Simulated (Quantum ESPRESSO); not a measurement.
# Magnetic state of VBr3 from several starts, part 2 of 2

Aim: find out which collinear order of VBr3 costs least.

Quantum ESPRESSO 7.5; PBE with U = 3.2 eV on V d (ortho-atomic projectors); plane waves with GBRV 1.5 PBE potentials, no spin-orbit coupling.

So far, absolute magnetization (μB): step 2 (run 1 (ferro ++)) 5.93.

### Step 3. Run 2, typed as antiferro +−

pw.in

```
&CONTROL
  calculation = 'scf'
  prefix = 'pwscf'
  outdir = './tmp'
  pseudo_dir = './pseudo'
  disk_io = 'nowf'
/
&SYSTEM
  ibrav = 0
  celldm(1) = 8
  nat = 8
  ntyp = 3
  ecutwfc = 40
  ecutrho = 280
  nbnd = 46
  occupations = 'smearing'
  smearing = 'fd'
  degauss = 0.00367493
  nspin = 2
  starting_magnetization(1) = 0.1538
  starting_magnetization(2) = -0.1538
  starting_magnetization(3) = 0
/
&ELECTRONS
  conv_thr = 1.6d-08
  electron_maxstep = 150
  mixing_beta = 0.3
/
ATOMIC_SPECIES
V1     50.9415 v_pbe_v1.4.uspp.F.UPF
V2     50.9415 v_pbe_v1.4.uspp.F.UPF
Br     79.9040 br_pbe_v1.4.uspp.F.UPF
CELL_PARAMETERS alat
   2.3486186182634    0.0000000000000    0.0000000000000
  -1.1743093091435    2.0339633872145    0.0000000000000
   0.0000000000000    0.0000000000000    0.7945105464435
ATOMIC_POSITIONS crystal
V1      0.6666666700    0.3333333300    0.2500000000
V2      0.3333333300    0.6666666700    0.7500000000
Br      0.4419500000    0.2209750000    0.7500000000
Br      0.7790250000    0.2209750000    0.7500000000
Br      0.7790250000    0.5580500000    0.7500000000
Br      0.5580500000    0.7790250000    0.2500000000
Br      0.2209750000    0.7790250000    0.2500000000
Br      0.2209750000    0.4419500000    0.2500000000
K_POINTS automatic
4 4 8 0 0 0
HUBBARD {ortho-atomic}
U V1-3d 3.2000
U V2-3d 3.2000
```

Run with:

```sh
$ OMP_NUM_THREADS=1 mpirun -n 4 pw.x -nk 4 -in pw.in > pw.out
```

Log:

```text
[banner, memory and clock lines left out]
Program PWSCF v.7.5 starts

     Message from routine setup:
     using ibrav=0 with symmetry is DISCOURAGED, use correct ibrav instead

     bravais-lattice index     =            0
     lattice parameter (alat)  =       8.0000  a.u.
     unit-cell volume          =    1943.2347 (a.u.)^3
     number of atoms/cell      =            8
     number of atomic types    =            3
     number of electrons       =        68.00
     number of Kohn-Sham states=           46
     kinetic-energy cutoff     =      40.0000  Ry
     charge density cutoff     =     280.0000  Ry
     scf convergence threshold =      1.6E-08
     mixing beta               =       0.3000
     number of iterations used =            8  plain     mixing
     Exchange-correlation=  SLA  PW   PBX  PBC
                           (   1   4   3   4   0   0   0)
     Hubbard projectors: ortho-atomic
     Hubbard parameters of DFT+U (Dudarev formulation) in eV:
     U(V1-3d) =  3.2000
     U(V2-3d) =  3.2000

     Internal variables: lda_plus_u =T, lda_plus_u_kind = 0

     Internal variables: orbital_resolved =F, hub_pot_fix =F, apply_U = F

     celldm(1)=   8.000000  celldm(2)=   0.000000  celldm(3)=   0.000000
     celldm(4)=   0.000000  celldm(5)=   0.000000  celldm(6)=   0.000000

     crystal axes: (cart. coord. in units of alat)
               a(1) = (   2.348619   0.000000   0.000000 )
               a(2) = (  -1.174309   2.033963   0.000000 )
               a(3) = (   0.000000   0.000000   0.794511 )

     reciprocal axes: (cart. coord. in units 2 pi/alat)
               b(1) = (  0.425782  0.245825 -0.000000 )
               b(2) = (  0.000000  0.491651  0.000000 )
               b(3) = (  0.000000 -0.000000  1.258637 )

     PseudoPot. # 1 for V  read from file:
     v_pbe_v1.4.uspp.F.UPF
     Pseudo is Ultrasoft + core correction, Zval = 13.0

     PseudoPot. # 2 for V  read from file:
     v_pbe_v1.4.uspp.F.UPF
     Pseudo is Ultrasoft + core correction, Zval = 13.0

     PseudoPot. # 3 for Br read from file:
     br_pbe_v1.4.uspp.F.UPF
     Pseudo is Ultrasoft + core correction, Zval =  7.0

     atomic species   valence    mass     pseudopotential
     V1               13.00    50.94150     V ( 1.00)
     V2               13.00    50.94150     V ( 1.00)
     Br                7.00    79.90400     Br( 1.00)

     Starting magnetic structure
     atomic species   magnetization
     V1              0.154
     V2             -0.154
     Br              0.000

     12 Sym. Ops. (no inversion) found ( 6 have fractional translation)

   Cartesian axes

     site n.     atom                  positions (alat units)
         1        V1     tau(   1) = (   1.1743093   0.6779878   0.1986276  )
         2        V2     tau(   2) = (  -0.0000000   1.3559756   0.5958829  )
         3        Br     tau(   3) = (   0.7784790   0.4494551   0.5958829  )
         4        Br     tau(   4) = (   1.5701396   0.4494551   0.5958829  )
         5        Br     tau(   5) = (   1.1743093   1.1350533   0.5958829  )
         6        Br     tau(   6) = (   0.3958303   1.5845083   0.1986276  )
         7        Br     tau(   7) = (  -0.3958303   1.5845083   0.1986276  )
         8        Br     tau(   8) = (  -0.0000000   0.8989101   0.1986276  )

     number of k points=    20  Fermi-Dirac smearing, width (Ry)=  0.0037
                       cart. coord. in units 2pi/alat
        k(    1) = (   0.0000000   0.0000000   0.0000000), wk =   0.0078125
        k(    2) = (   0.0000000   0.0000000   0.1573296), wk =   0.0156250
        k(    3) = (   0.0000000   0.0000000   0.3146591), wk =   0.0156250
        k(    4) = (   0.0000000   0.0000000   0.4719887), wk =   0.0156250
        k(    5) = (   0.0000000   0.0000000  -0.6293183), wk =   0.0078125
        [... 15 further k-points ...]

     Dense  grid:   153717 G-vectors     FFT dimensions: ( 108, 108,  36)

     Smooth grid:    66433 G-vectors     FFT dimensions: (  75,  75,  30)

     Generating pointlists ...
     new r_m :   0.2498 (alat units)  1.9984 (a.u.) for type    1
     new r_m :   0.2498 (alat units)  1.9984 (a.u.) for type    2
     new r_m :   0.2498 (alat units)  1.9984 (a.u.) for type    3

     Initial potential from superposition of free atoms

     starting charge      67.9974, renormalised to      68.0000

     negative rho (up, down):  1.028E-03 1.028E-03

     STARTING HUBBARD OCCUPATIONS:

     =================== HUBBARD OCCUPATIONS ===================
     ------------------------ ATOM    1 ------------------------
     Tr[ns(  1)] (up, down, total) =   3.00000  0.00000  3.00000
     Atomic magnetic moment for atom   1 =   3.00000
     [... lines left out ...]
     ------------------------ ATOM    2 ------------------------
     Tr[ns(  2)] (up, down, total) =   0.00000  3.00000  3.00000
     Atomic magnetic moment for atom   2 =  -3.00000
     [... lines left out ...]
     Number of occupied Hubbard levels =    6.0000

     Atomic wfc used for Hubbard projectors are orthogonalized

     Starting wfcs are   44 randomized atomic wfcs +    2 random wfcs

     Self-consistent Calculation

     iteration #  1     ecut=    40.00 Ry     beta= 0.30
     Davidson diagonalization with overlap
     ethr =  1.00E-02,  avg # of iterations =  5.2

     =================== HUBBARD OCCUPATIONS ===================
     ------------------------ ATOM    1 ------------------------
     Tr[ns(  1)] (up, down, total) =   3.02788  0.51280  3.54069
     Atomic magnetic moment for atom   1 =   2.51508
     [... lines left out ...]
     ------------------------ ATOM    2 ------------------------
     Tr[ns(  2)] (up, down, total) =   0.51280  3.02788  3.54068
     Atomic magnetic moment for atom   2 =  -2.51507
     [... lines left out ...]
     Number of occupied Hubbard levels =    7.0814

     Threshold (ethr) on eigenvalues was too large:
     Diagonalizing with lowered threshold

     Davidson diagonalization with overlap
     ethr =  1.66E-04,  avg # of iterations =  5.5

     negative rho (up, down):  1.048E-03 1.048E-03

     total energy              =    -571.30057053 Ry
     estimated scf accuracy    <       0.12010472 Ry

     total magnetization       =     0.00 Bohr mag/cell
     absolute magnetization    =     5.92 Bohr mag/cell

     iteration #  2     ecut=    40.00 Ry     beta= 0.30
     Davidson diagonalization with overlap
     ethr =  1.77E-04,  avg # of iterations =  2.5

     negative rho (up, down):  1.066E-03 1.066E-03

     total energy              =    -571.33256906 Ry
     estimated scf accuracy    <       0.04351373 Ry

     total magnetization       =    -0.00 Bohr mag/cell
     absolute magnetization    =     5.59 Bohr mag/cell

     [... further iterations left out ...]

     iteration # 14     ecut=    40.00 Ry     beta= 0.30
     Davidson diagonalization with overlap
     ethr =  2.82E-10,  avg # of iterations =  1.6

     negative rho (up, down):  2.116E-03 2.116E-03

     total energy              =    -571.35000501 Ry
     estimated scf accuracy    <       0.00000003 Ry

     total magnetization       =     0.00 Bohr mag/cell
     absolute magnetization    =     5.89 Bohr mag/cell

     iteration # 15     ecut=    40.00 Ry     beta= 0.30
     Davidson diagonalization with overlap
     ethr =  3.77E-11,  avg # of iterations =  2.0

     negative rho (up, down):  2.116E-03 2.116E-03

     Magnetic moment per site  (integrated on atomic sphere of radius R)
     atom   1 (R=0.250)  charge= 10.9601  magn=  2.1168
     atom   2 (R=0.250)  charge= 10.9601  magn= -2.1169
     atom   3 (R=0.250)  charge=  4.8993  magn= -0.1177
     atom   4 (R=0.250)  charge=  4.8993  magn= -0.1177
     atom   5 (R=0.250)  charge=  4.8993  magn= -0.1177
     atom   6 (R=0.250)  charge=  4.8993  magn=  0.1177
     atom   7 (R=0.250)  charge=  4.8993  magn=  0.1177
     atom   8 (R=0.250)  charge=  4.8993  magn=  0.1177

     End of self-consistent calculation

     =================== HUBBARD OCCUPATIONS ===================
     ------------------------ ATOM    1 ------------------------
     Tr[ns(  1)] (up, down, total) =   3.00842  0.55412  3.56254
     Atomic magnetic moment for atom   1 =   2.45430
     [... lines left out ...]
     ------------------------ ATOM    2 ------------------------
     Tr[ns(  2)] (up, down, total) =   0.55411  3.00847  3.56258
     Atomic magnetic moment for atom   2 =  -2.45436
     [... lines left out ...]
     Number of occupied Hubbard levels =    7.1251

     [... lines left out ...]
     the Fermi energy is     2.0843 ev

!    total energy              =    -571.35000502 Ry
     estimated scf accuracy    <          4.4E-09 Ry
     smearing contrib. (-TS)   =      -0.00427376 Ry
     internal energy E=F+TS    =    -571.34573126 Ry

     The total energy is F=E-TS. E is the sum of the following terms:
     one-electron contribution =    -436.41645254 Ry
     hartree contribution      =     233.28841191 Ry
     xc contribution           =    -196.16719717 Ry
     ewald contribution        =    -172.35967052 Ry
     Hubbard energy            =       0.30917706 Ry

     total magnetization       =    -0.00 Bohr mag/cell
     absolute magnetization    =     5.89 Bohr mag/cell

     convergence has been achieved in  15 iterations
```

Run time: 2.1 min. Hardware: 4 MPI ranks of Arm Neoverse V2, shared host; peak memory 1.4 GiB; 8.3 min of CPU time.

Spin moment in the atom's sphere by atom:

| atom | spin moment in the atom's sphere (μB) |
| --- | --- |
| V1 | 2.12 |
| V2 | -2.12 |
| Br3 | -0.12 |
| Br4 | -0.12 |
| Br5 | -0.12 |
| Br6 | 0.12 |
| Br7 | 0.12 |
| Br8 | 0.12 |

Numbers from this step:

```yaml
smearing_term_ts: 0.05815 eV
magnetization: 0 μB
absolute_magnetization: 5.893 μB
final_state: antiferromagnetic
```

### Step 4. Run 3, typed as no spin polarisation

Changes to pw.in since step 3:

```diff
@@ -11,3 +11,3 @@
   nat = 8
-  ntyp = 3
+  ntyp = 2
   ecutwfc = 40
@@ -18,6 +18,2 @@
   degauss = 0.00367493
-  nspin = 2
-  starting_magnetization(1) = 0.1538
-  starting_magnetization(2) = -0.1538
-  starting_magnetization(3) = 0
 /
@@ -29,4 +25,3 @@
 ATOMIC_SPECIES
-V1     50.9415 v_pbe_v1.4.uspp.F.UPF
-V2     50.9415 v_pbe_v1.4.uspp.F.UPF
+V      50.9415 v_pbe_v1.4.uspp.F.UPF
 Br     79.9040 br_pbe_v1.4.uspp.F.UPF
@@ -37,4 +32,4 @@
 ATOMIC_POSITIONS crystal
-V1      0.6666666700    0.3333333300    0.2500000000
-V2      0.3333333300    0.6666666700    0.7500000000
+V       0.6666666700    0.3333333300    0.2500000000
+V       0.3333333300    0.6666666700    0.7500000000
 Br      0.4419500000    0.2209750000    0.7500000000
@@ -48,3 +43,2 @@
 HUBBARD {ortho-atomic}
-U V1-3d 3.2000
-U V2-3d 3.2000
+U V-3d 3.2000
```

Log:

```text
     [... lines left out ...]
Program PWSCF v.7.5 starts
     [... lines left out ...]
     number of atoms/cell      =            8
     [... lines left out ...]
     number of electrons       =        68.00
     number of Kohn-Sham states=           46
     kinetic-energy cutoff     =      40.0000  Ry
     charge density cutoff     =     280.0000  Ry
     scf convergence threshold =      1.6E-08
     [... lines left out ...]
     24 Sym. Ops., with inversion, found (12 have fractional translation)
     [... lines left out ...]
     number of k points=    20  Fermi-Dirac smearing, width (Ry)=  0.0037
     [... lines left out ...]
     iteration # 14     ecut=    40.00 Ry     beta= 0.30
     [... lines left out ...]
     Tr[ns(  1)] =   3.56832
     [... lines left out ...]
     Tr[ns(  2)] =   3.56832
     [... lines left out ...]
     the Fermi energy is     2.5433 ev
!    total energy              =    -571.15534164 Ry
     estimated scf accuracy    <       0.00000001 Ry
     smearing contrib. (-TS)   =      -0.00006551 Ry
     [... lines left out ...]
     convergence has been achieved in  14 iterations
```

Elapsed: 61 s, on 4 MPI ranks; peak memory 1.1 GiB.

Numbers from this step:

```yaml
smearing_term_ts: 8.91e-4 eV
final_state: non-magnetic (no spin polarisation)
```

### Step 5. The states side by side

An order is kept where moments of 0.15 μB or more survive with the typed signs; meshes match where a doubled cell samples the same k points as the first cell.

Orders:

| start | final state | typed order kept | energy over the lowest (meV a seeded atom) | largest site moment (μB) | net moment (μB a cell of the first run) | mesh matched | CPU time (s) |
| --- | --- | --- | --- | --- | --- | --- | --- |
| ferro ++ | ferromagnetic | yes | 0 | 2.12 | 4 | yes | 442.1 |
| antiferro +- | antiferromagnetic | yes | 9.224 | 2.117 | 0 | yes | 496.7 |
| no spin polarisation | non-magnetic | - | 1333 | 0 | 0 | yes | 245.3 |

### Step 6. Occupations of the corrected shells in the lowest state

Occupations of the Hubbard shells:

| block | type | shell | spin | electrons | occupation numbers |
| --- | --- | --- | --- | --- | --- |
| 1 | V | 3d | up | 3.011 | 0.299 0.299 0.709 0.709 0.994 |
| 1 | V | 3d | down | 0.5528 | 0.046 0.072 0.072 0.182 0.182 |
| 2 | V | 3d | up | 3.011 | 0.299 0.299 0.709 0.709 0.994 |
| 2 | V | 3d | down | 0.5528 | 0.046 0.072 0.072 0.182 0.182 |

### Step 7. Summary of results

```json
{"lowest state found": "ferromagnetic (from ferro ++)", "largest site moment": "2.12 μB", "next state with moments": "antiferromagnetic, 9.22 meV a seeded atom higher", "state without moments (under the same U)": "1333 meV a seeded atom higher"}
```

**Reading.** Under a U the spinless run pays the Hubbard penalty of a partly filled shell, so its energy overstates what forming the moments gains. The smearing terms TS of the orders run from 23 to 29 meV a seeded atom, so the differences would change at a smaller width: an order with a larger TS is lowered more by the smearing. Only these 3 starts were compared; other wavevectors, canted and longer-period orders were not. The smearing term is large for its width, so states at the Fermi level are partly filled: at this level the cell is a metal or has a gap of a few widths at most. Degenerate orbitals of a corrected shell are partly filled. Whether a state of lower symmetry lies under this one was not tested; under a U it often does.

[Logs and program files are shortened in this print: banners, set-up blocks, solver, clock and traceback lines can be left out without a mark of their own.]

[Logs are printed without paths, hosts, clocks, repeated set-up lines and the standing remarks that a program may print on its own settings, such as how far it seeks lower states.]

[Hosts, paths, dates, database ids (printed as entryN), source tags and the programs' standing remarks are cut or masked in the printed files.]

[Where a cell is said to come from a database of computed structures, the database is the Materials Project.]
